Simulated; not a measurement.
# TiRu (Pm-3m): the cell at rest

Task: relax TiRu (Pm-3m) tightly.

Method: DFT PBEsol, scalar-relativistic, plane waves, PAW; PAW set soft_1.

This is a report of a sequence of runs, with most program output left out.

### Step 1. Set-up

Symmetry: Pm-3m, No. 221, cubic system. The conventional cell has a = 3.067 Å, b = 3.067 Å, c = 3.067 Å, α = 90.00°, β = 90.00°, γ = 90.00°. Ti has 8 Ru at 2.66 Å nearest. Nearest to Ru lie 8 Ti at 2.66 Å. Farther neighbours are not listed.

### Step 2. A coarse first look

First a cheap look: the gap decides the mesh and the occupations, the pressure tells how far the cell has to move.

Input file input.yaml:

```yaml
crystal:
  lattice:
    - [3.067, 0.0, 0.0]
    - [0.0, 3.067, 0.0]
    - [0.0, 0.0, 3.067]
  atoms:
    - { symbol: Ti, position: [0.5, 0.5, 0.5] }
    - { symbol: Ru, position: [0.0, 0.0, 0.0] }
kpoints:
  mp_grid: { grid: [6, 6, 6] }
hamiltonian:
  xc: pbesol
  pseudopotentials: { kind: paw, paw: { folder: soft_1 }, xc_functional: pbe }
scf:
  occupations: { method: gaussian, width: 0.1 }
output:
  forces: true
  stress: true
  eigenvalues: true
```

Started as:

```
$ dft run input.yaml --threads 4 --pin off --max-ram 10240MiB --backend cpu --events-out ev --progress --plain --runs-dir out
```

It took 0.26 s on 4 threads of AMD EPYC 9R45, shared host; peak memory 0.37 GiB; 0.6 s of CPU time.

This step gave:

| Quantity | Value |
| --- | --- |
| pressure | -4.609 GPa |
| volume per atom | 14.42 Å³ |
| gap on the k-mesh | 0 eV |

The coarse mesh shows no gap and a pressure of -4.6 GPa.

### Step 3. Relaxation

The cell and atoms are relaxed, since residual forces and stress would shift the frequencies.

input.yaml, the sections that differ from step 2:

```yaml
kpoints:
  mp_grid: { grid: [14, 14, 14] }
output:
  forces: true
  stress: true
  eigenvalues: true
  write_density: true
  write_potential: true
  elf: true
  volumetric_format: npy
relax:
  adjacent_minimum: "off"
  f_tol: 0.005
  max_steps: 80
  cell: { stress_tol: 0.05 }
# crystal, hamiltonian, scf: as in step 2
```

The job ended after 2.4 s (4 threads; peak memory 0.43 GiB; 8.2 s of CPU time).

Relaxation path:

```tsv
step	energy less that of the first step (eV)	largest force component (eV/Å)	pressure (GPa)	volume (Å³)
1	0.0000	0.0000	-4.65	28.85
2	-0.0029	0.0000	4.35	27.76
3	-0.0091	0.0000	-0.15	28.28
4	-0.0092	0.0000	0.00	28.26
5*	-0.0087	0.0000	0.00	28.26
```

Relaxation steps marked * repeat the geometry before them on a plane-wave basis chosen anew for their cell, so energy and pressure can jump there.

The run keeps the 48 symmetry operations that it works with, so distortions that break them were not tested.

```tsv
conventional cell, symmetrised	before	after	change
a (Å)	3.067	3.046	-0.7 %
b (Å)	3.067	3.046	-0.7 %
c (Å)	3.067	3.046	-0.7 %
volume (Å³/atom)	14.42	14.13	-2.0 %
```

Final coordinates:

```xyz
2
Lattice="3.0460 0.0000 0.0000 0.0000 3.0460 0.0000 0.0000 0.0000 3.0460" Properties=species:S:1:pos:R:3 pbc="T T T"
Ti    1.5230    1.5230    1.5230
Ru    0.0000    0.0000    0.0000
```

Numbers from this step:

```
pressure        : 0.002663 GPa
volume per atom : 14.13 Å³
```

ELF in the ac plane at fractional y = 0.000, with atoms of Ru within 0.2 Å of it. It is the smooth field of the valence electrons, not physical close to the nuclei.

Ten even steps from '_' (0.20) to '@' (0.62):
```
##%%@@%%==____--++--____==%%@@%%
@@@@@@%%==....==++==....==%%@@@@
##%%%%**--..::==**==::..--**%%%%
======--::::--++**++--::::--====
____....::--==++++++==--::....__
____..::--====------====--::..__
::--====++++--::::::--++++====--
++++++****++--::..::--++****++++
::--====++++--::::::--++++====--
____..::--====------====--::..__
____....::--==++++++==--::....__
======--::::--++**++--::::--====
##%%%%**--..::==**==::..--**%%%%
@@@@@@%%==....==++==....==%%@@@@
##%%@@%%==____--++--____==%%@@%%
++##@@##==____::++::____==##@@##
```
Columns run along a (3.0 Å), rows up along c (3.0 Å). Atoms in or near the plane, at fractional coordinates: Ru at (0.00, 0.00).

Electrostatic potential energy in the ac plane at fractional y = 0.000, with atoms of Ru within 0.2 Å of it. With pseudopotentials it is smooth inside the atoms' cores, unlike the true potential.

Ten even steps from '_' (-80 eV) to '@' (21 eV):
```
____..--**%%@@@@@@@@@@%%**--..__
__..::==##%%@@@@@@@@@@%%##==::..
::--==**%%@@@@@@@@@@@@@@%%**==--
++**##%%@@@@@@@@@@@@@@@@@@%%##**
%%%%%%@@@@@@@@@@@@@@@@@@@@@@%%%%
@@@@@@@@@@@@@@@@@@@@@@@@@@@@@@@@
@@@@@@@@@@@@@@@@@@@@@@@@@@@@@@@@
@@@@@@@@@@@@@@@@@@@@@@@@@@@@@@@@
@@@@@@@@@@@@@@@@@@@@@@@@@@@@@@@@
@@@@@@@@@@@@@@@@@@@@@@@@@@@@@@@@
%%%%%%@@@@@@@@@@@@@@@@@@@@@@%%%%
++**##%%@@@@@@@@@@@@@@@@@@%%##**
::--==**%%@@@@@@@@@@@@@@%%**==--
__..::==##%%@@@@@@@@@@%%##==::..
____..--**%%@@@@@@@@@@%%**--..__
______::++%%@@@@@@@@@@%%++::____
```
Columns run along a (3.0 Å; values clipped at the 3rd and 97th percentile), rows up along c (3.0 Å). Atoms in or near the plane, at fractional coordinates: Ru at (0.00, 0.00).

Valence density in the ac plane at fractional y = 0.000, with atoms of Ru within 0.2 Å of it. It is the smooth field of the valence electrons, not physical close to the nuclei.

Values in e/Å³, 16 rows by 16 columns:
```
11 10  8  4  2  1  0  0  0  0  0  1  2  4  8 10
 8  8  6  3  1  1  0  0  0  0  0  1  1  3  6  8
 5  4  3  2  1  0  0  0  0  0  0  0  1  2  3  4
 2  2  1  1  1  0  0  0  0  0  0  0  1  1  1  2
 1  1  1  0  0  0  0  0  0  0  0  0  0  0  1  1
 0  0  0  0  0  0  0  0  0  0  0  0  0  0  0  0
 0  0  0  0  0  0  0  0  0  0  0  0  0  0  0  0
 0  0  0  0  0  0  0  0  0  0  0  0  0  0  0  0
 0  0  0  0  0  0  0  0  0  0  0  0  0  0  0  0
 0  0  0  0  0  0  0  0  0  0  0  0  0  0  0  0
 1  1  1  0  0  0  0  0  0  0  0  0  0  0  1  1
 2  2  1  1  1  0  0  0  0  0  0  0  1  1  1  2
 5  4  3  2  1  0  0  0  0  0  0  0  1  2  3  4
 8  8  6  3  1  1  0  0  0  0  0  1  1  3  6  8
11 10  8  4  2  1  0  0  0  0  0  1  2  4  8 10
12 11  8  5  2  1  0  0  0  0  0  1  2  5  8 11
```
Columns run along a (3.0 Å), rows up along c (3.0 Å). Atoms in or near the plane, at fractional coordinates: Ru at (0.00, 0.00).

In this step the volume went from 14.42 to 14.13 Å³/atom.

### Step 4. Tight relaxation

Phonons need a cell at rest on their own settings, so the relaxation is repeated with tight tolerances on forces and stress on the k mesh and occupations of the first response run.

Input file input.yaml:

```yaml
crystal:
  lattice:
    - [3.0459980324, 0.0, 0.0]
    - [0.0, 3.0459980324, 0.0]
    - [0.0, 0.0, 3.0459980324]
  atoms:
    - { symbol: Ti, position: [0.5, 0.5, 0.5] }
    - { symbol: Ru, position: [0.0, 0.0, 0.0] }
kpoints:
  mp_grid: { grid: [16, 16, 16] }
hamiltonian:
  xc: pbesol
  pseudopotentials: { kind: paw, paw: { folder: soft_1 }, xc_functional: pbe }
scf:
  occupations: { method: methfessel_paxton, width: 0.2 }
output:
  forces: true
  stress: true
  eigenvalues: true
relax:
  adjacent_minimum: "off"
  f_tol: 0.001
  max_steps: 60
  cell: { stress_tol: 0.01 }
```

Wall time 1.8 s (4 threads); peak memory 0.48 GiB; 6 s of CPU time.

Little changed from the start: no atom moved by 0.005 Å and no cell edge by 0.1 %.

This step gave:

```
pressure : 0.008831 GPa
```

The forces vanish by symmetry and the pressure is 0.009 GPa, within the tolerances set. The cell now holds 14.13 Å³/atom.

### Step 5. Outcome

| Item | Value |
| --- | --- |
| space group after relaxation (within 0.01 Å) | Pm-3m |
| lattice constant a | 3.046 Å |
| lattice constant b | 3.046 Å |
| lattice constant c | 3.046 Å |
| volume per atom | 14.1 Å³ |

In words: The forces vanish by symmetry and the pressure is 0.009 GPa, within the tolerances set. The cell now holds 14.13 Å³/atom. The relaxation keeps the symmetry of its start, so it says nothing on stability against lower symmetry. The PAW files were made for PBE and serve the other functionals too.

[Logs are printed without paths, hosts, clocks, repeated set-up lines and the standing remarks that a program may print on its own settings, such as how far it seeks lower states.]

[Hosts, paths, dates, database ids (printed as entryN), source tags and the programs' standing remarks are cut or masked in the printed files.]
